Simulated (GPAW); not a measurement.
# Magnetic state of YSi2Ir2 from several starts

Does YSi2Ir2 prefer parallel or opposed moments, or none?

Program: GPAW 26.7.0. Level of theory: PBE; plane waves with GPAW's PAW setups, scalar-relativistic. Results are calculated unless marked as measured.

The database entry behind the starting cell differs from later determinations by our own check (c about 0.9 % long), so it need not match the best structure at ambient conditions.

## (1) The structure

It takes space group I4/mmm (No. 139, tetragonal). Conventional cell: a = 4.050 Å, b = 4.050 Å, c = 9.905 Å, α = 90.00°, β = 90.00°, γ = 90.00°. Nearest to Y lie 10 Si at 3.12 to 3.71 Å and 8 Ir at 3.20 Å. Nearest to Si lie 4 Ir at 2.37 Å and 1 Si at 2.48 Å and 5 Y at 3.12 to 3.71 Å. Ir has 4 Si at 2.37 Å and 4 Ir at 2.86 Å and 4 Y at 3.20 Å nearest. Farther neighbours are not listed.

## (2) Order 1, typed as ferro ++

Parallel moments need no larger cell; this start tests for a ferromagnetic state only.

order1.py reads:

```python
import json
import numpy as np
from ase import Atoms
from ase.parallel import paropen, parprint
from gpaw import GPAW

atoms = Atoms(['Y', 'Si', 'Si', 'Ir', 'Ir'],
    cell=[[-2.025, 2.025, 4.9525],
         [2.025, -2.025, 4.9525],
         [2.025, 2.025, -4.9525]],
    scaled_positions=[[0.0, 0.0, 0.0],
         [0.375, 0.375, 0.0],
         [0.625, 0.625, 0.0],
         [0.75, 0.25, 0.5],
         [0.25, 0.75, 0.5]],
    pbc=True,
    magmoms=[0.0, 0.0, 0.0, 1.0, 1.0])
atoms.calc = GPAW(mode={'name': 'pw', 'ecut': 550},
    xc='PBE',
    kpts={'size': (10, 10, 10), 'gamma': True},
    occupations={'name': 'fermi-dirac', 'width': 0.05},
    convergence={'density': 1e-05, 'energy': 1e-05},
    maxiter=200,
    symmetry={'tolerance': 1e-4},
    txt='order1.txt')
e = atoms.get_potential_energy(force_consistent=True)
res = {'free_energy': e, 'energy_sigma0': atoms.get_potential_energy(), 'fermi_energy': atoms.calc.get_fermi_level()}
res['moments'] = atoms.get_magnetic_moments().tolist()
res['total'] = atoms.get_magnetic_moment()
parprint('site moments (muB):', np.round(res['moments'], 3))
parprint(f"total moment: {res['total']:.3f} muB")
parprint(f'free energy: {e:.6f} eV')
atoms.calc.write('order1.gpw')
with paropen('results.json', 'w') as f:
    json.dump(res, f)
```

Run with:

```
$ OMP_NUM_THREADS=1 mpirun -n 4 gpaw python order1.py > order1.log
```

Log:

```text
site moments (muB): [ 0.  0.  0. -0. -0.]
total moment: 0.000 muB
free energy: -39.545790 eV

--- order1.txt ---
Input parameters:
  mode=PW(ecut=550),
  convergence={'density': 1e-05, 'energy': 1e-05},
  kpts=MonkhorstPack(size=(10, 10, 10), gamma=True),
  maxiter=200,
  occupations=Occupations(name='fermi-dirac', width=0.05),
  symmetry=Symmetry(tolerance=0.0001),
  xc=XC(name='PBE')

Diagonalizing LCAO Hamiltonian
Converting LCAO to pw mode

       Si

       Si
         Ir
            Ir

       Y

Atoms  # Å, Bohr magnetons
|   | symbol |         x |         y |        z |    initial magnetic moments |
|---|--------|-----------|-----------|----------|-----------------------------|
| 0 |      Y |  0.000000 |  0.000000 | 0.000000 | ( 0.0000,  0.0000,  0.0000) |
| 1 |     Si |  0.000000 | -0.000000 | 3.714375 | ( 0.0000,  0.0000,  0.0000) |
| 2 |     Si | -0.000000 |  0.000000 | 6.190625 | ( 0.0000,  0.0000,  0.0000) |
| 3 |     Ir |  0.000000 |  2.025000 | 2.476250 | ( 0.0000,  0.0000,  1.0000) |
| 4 |     Ir |  2.025000 |  0.000000 | 2.476250 | ( 0.0000,  0.0000,  1.0000) |

Unit cell  # Å
| periodic |         x |         y |         z |  lengths |     angles |
|----------|-----------|-----------|-----------|----------|------------|
|      yes | -2.025000 |  2.025000 |  4.952500 | 5.720883 | 138.539789 |
|      yes |  2.025000 | -2.025000 |  4.952500 | 5.720883 | 138.539789 |
|      yes |  2.025000 |  2.025000 | -4.952500 | 5.720883 |  60.077285 |

Number of symmetries: 16

BZ-sampling:
  Number of BZ points: 1000
  Number of IBZ points: 102

  Monkhorst-Pack size: [10, 10, 10]
  Monkhorst-Pack shift: [0.05, 0.05, 0.05]

K-points  # in reciprocal-cell coordinates
|     |                                coordinates |     weight |
|-----|--------------------------------------------|------------|
|   0 | (  0.00000000,   0.00000000,   0.00000000) | 0.00100000 |
|   1 | (  0.10000000,  -0.10000000,   0.00000000) | 0.00400000 |
|   2 | (  0.10000000,  -0.10000000,   0.10000000) | 0.00400000 |
|   3 | (  0.10000000,   0.00000000,   0.00000000) | 0.00800000 |
|   4 | (  0.10000000,   0.10000000,  -0.10000000) | 0.00200000 |
|   5 | (  0.20000000,  -0.20000000,   0.00000000) | 0.00400000 |
|   6 | (  0.20000000,  -0.20000000,   0.10000000) | 0.00800000 |
|   7 | (  0.20000000,  -0.20000000,   0.20000000) | 0.00400000 |
|   8 | (  0.20000000,  -0.10000000,   0.00000000) | 0.01600000 |
|   9 | (  0.20000000,  -0.10000000,   0.10000000) | 0.00800000 |
| ... |                                            |            |
| 101 | (  0.50000000,   0.50000000,   0.50000000) | 0.00100000 |

Plane wave coefficients: 2399
Cutoff: 550.0 eV

Spin-components: 2 (collinear spins)
Bands:           35
Projectors:      28
Spin-degeneracy: 1
Datatype:        complex128

Parallelization:
  kpt:    4
  domain: 1
  band:   1

Density:
  Valence electrons: 49.0
  Components: 2
  Grid points: [32 32 32]
  Charge: 0.0  # |e|

Potential:
  Grid points: [32 32 32]

species:
  Y:
    name:    Yttrium
    Z:       39.0
    valence: 11
    core:    28
    charge:  0.0  # [|e|]
    compensation charges:
      type: gauss
      rc: 0.40  # [Å]
      lmax: 2
    cutoffs:
      filter: 2.39  # [Å]
      core: 1.70  # [Å]
    projectors
    | kind |    occ | energy [eV] | rcut [Å] |
    |------|--------|-------------|----------|
    |   4s |  2.000 |     -47.973 |    1.328 |
    |   5s |  2.000 |      -4.101 |    1.328 |
    |   4p |  6.000 |     -27.921 |    1.318 |
    |   5p |  0.000 |      -1.441 |    1.318 |
    |   4d |  1.000 |      -2.517 |    1.286 |
    |    d |        |      24.695 |    1.286 |

    Using partial waves for Y as LCAO basis

  Si:
    name:    Silicon
    Z:       14.0
    valence: 4
    core:    10
    charge:  0.0  # [|e|]
    compensation charges:
      type: gauss
      rc: 0.33  # [Å]
      lmax: 2
    cutoffs:
      filter: 1.86  # [Å]
      core: 2.06  # [Å]
    projectors
    | kind |    occ | energy [eV] | rcut [Å] |
    |------|--------|-------------|----------|
    |   3s |  2.000 |     -10.812 |    1.058 |
    |   3p |  2.000 |      -4.081 |    1.058 |
    |    s |        |      16.399 |    1.058 |
    |    p |        |      23.130 |    1.058 |
    |    d |        |       0.000 |    1.058 |

    Using partial waves for Si as LCAO basis

  Ir:
    name:    Iridium
    Z:       77.0
    valence: 15
    core:    62
    charge:  0.0  # [|e|]
    compensation charges:
      type: gauss
      rc: 0.40  # [Å]
      lmax: 2
    cutoffs:
      filter: 2.40  # [Å]
      core: 2.36  # [Å]
    projectors
    | kind |    occ | energy [eV] | rcut [Å] |
    |------|--------|-------------|----------|
    |   6s |  2.000 |      -6.307 |    1.296 |
    |   5p |  6.000 |     -54.741 |    1.328 |
    |   6p |  0.000 |      -1.224 |    1.328 |
    |   5d |  7.000 |      -7.169 |    1.286 |
    |    s |        |      20.905 |    1.296 |
    |    d |        |      20.043 |    1.286 |

    Using partial waves for Ir as LCAO basis

Reference energy: -1076833.771104  # eV

eigensolver:
  PPCG
  Converge bands: occupied
  niter=2

density mixing:
  MSR1-Mixer
  Pratt-step length: 0.05
  Maximum mixing coefficient: 0.75
  Old densities: 10
  SVD Regularization: 0.005
  Good broyden scale: 1.0
  Trust region scale: 1.0
  Backstep threshold: 4.0
  History deletion threshold: 6.0
  Fourier metric: weight=20.0, sigma=0.015

occupation numbers:
  Fermi-Dirac:
    width: 0.0500  # eV

poisson solver:
  ecut: 4400.0  # eV

xc functional:
  name: PBE with 2 nearest neighbor stencil

convergence criteria:
- Maximum integral of absolute [dens]ity change: 1e-05 electrons / valence electron
- Maximum [total energy] change in last 3 cyles: 1e-05 eV / valence electron
- Maximum integral of absolute [eigenst]ate change: 4e-08 eV^2 / valence electron
maximum number of iterations: 200

SCF iterations
|iter     |      energy | eigst |  dens |  magmom |
|---------|-------------|-------|-------|---------|
|iter:   1|       0s |  -39.448048 | +0.41 |       |  +2.0073|
|iter:   2|       9s |  -39.486413 | -1.78 | -1.06 |  +1.9158|
|iter:   3|      19s |  -40.660083 | -0.86 | -1.09 |  +0.5831|
|iter:   4|      28s |  -39.639809 | -0.87 | -1.19 |  +0.8695|
|iter:   5|      38s |  -39.515284 | -1.80 | -1.37 |  +0.4535|
|iter:   6|      47s |  -39.539065 | -2.82 | -1.80 |  +0.0540|
|iter:   7|      56s |  -39.538510 | -3.81 | -2.41 |  +0.0194|
|iter:   8|      66s |  -39.538671 | -4.78 | -2.87 |  +0.0036|
|iter:   9|      75s |  -39.538684c| -5.90 | -3.37 |  +0.0006|
|iter:  10|      85s |  -39.538688c| -6.64 | -3.80 |  +0.0004|
|iter:  11|      94s |  -39.538688c| -7.81c| -4.44 |  +0.0003|
|iter:  12|      98s |  -39.538689c| -8.18c| -4.99 |  +0.0001|
|iter:  13|     103s |  -39.538689c| -8.70c| -5.50c|  +0.0001|

Converged in 13 steps
Energy contributions relative to reference atoms: (reference = -1076833.771104)

Energy contributions:
  Kinetic:          39.477625
  Coulomb:         -33.727160
  Zero:             -0.654770
  External:          0.000000
  Xc:              -44.627282
  Entropy:          -0.014204
  Spinorbit:         0.000000
  ----------------------------
  Free energy:     -39.545790
  Extrapolated:    -39.538689

dipole moment: (-16.327173, -16.327173, 2.949285)  # |e|*Ang

Total magnetic moment: (0.000000, 0.000000, 0.000061)

Local magnetic moments
|        x |        y |         z |
|----------|----------|-----------|
| 0.000000 | 0.000000 |  0.000014 |  # Y    0
| 0.000000 | 0.000000 |  0.000003 |  # Si   1
| 0.000000 | 0.000000 |  0.000003 |  # Si   2
| 0.000000 | 0.000000 | -0.000000 |  # Ir   3
| 0.000000 | 0.000000 | -0.000000 |  # Ir   4

Fermi level: 11.238
Eigenvalues  # (at kpt = [0.000, 0.000, 0.000])
| band index |      eig [eV] | occ [0-1] |      eig [eV] | occ [0-1] |
|------------|---------------|-----------|---------------|-----------|
|          0 |       -38.486 |     1.000 |       -38.486 |     1.000 |
|        ... |               |           |               |           |
|         17 |         8.271 |     1.000 |         8.271 |     1.000 |
|         18 |         8.271 |     1.000 |         8.271 |     1.000 |
|         19 |         8.708 |     1.000 |         8.708 |     1.000 |
|         20 |         9.139 |     1.000 |         9.139 |     1.000 |
|         21 |         9.956 |     1.000 |         9.956 |     1.000 |
|         22 |         9.985 |     1.000 |         9.985 |     1.000 |
|         23 |         9.985 |     1.000 |         9.985 |     1.000 |
|         24 |        10.567 |     1.000 |        10.567 |     1.000 |
|         25 |        11.752 |     0.000 |        11.752 |     0.000 |
|         26 |        13.694 |     0.000 |        13.694 |     0.000 |
|         27 |        13.694 |     0.000 |        13.694 |     0.000 |
|         28 |        13.883 |     0.000 |        13.883 |     0.000 |
|         29 |        14.838 |     0.000 |        14.838 |     0.000 |
|         30 |        15.420 |     0.000 |        15.420 |     0.000 |
|         31 |        15.620 |     0.000 |        15.620 |     0.000 |
|         32 |        16.758 |     0.000 |        16.758 |     0.000 |
|        ... |               |           |               |           |
|         34 |        19.319 |     0.000 |        19.318 |     0.000 |

No gap
No difference between direct/indirect transitions
```

The job ended after 2.1 min (4 MPI ranks of Arm Neoverse V1, shared host; peak memory 1.3 GiB; 8.6 min of CPU time).

The spin moment in the augmentation sphere vanishes on all atoms.

Read from the output:

* final state: non-magnetic

After 13 cycles the seed has died away: no moment is left.

(Part 1 of 2 ends here.)

[Logs and program files are shortened in this print: banners, set-up blocks, solver, clock and traceback lines can be left out without a mark of their own.]

[Logs are printed without paths, hosts, clocks, repeated set-up lines and the standing remarks that a program may print on its own settings, such as how far it seeks lower states.]

[Hosts, paths, dates, database ids (printed as entryN), source tags and the programs' standing remarks are cut or masked in the printed files.]

[Where a cell is said to come from a database of computed structures, the database is the Materials Project.]
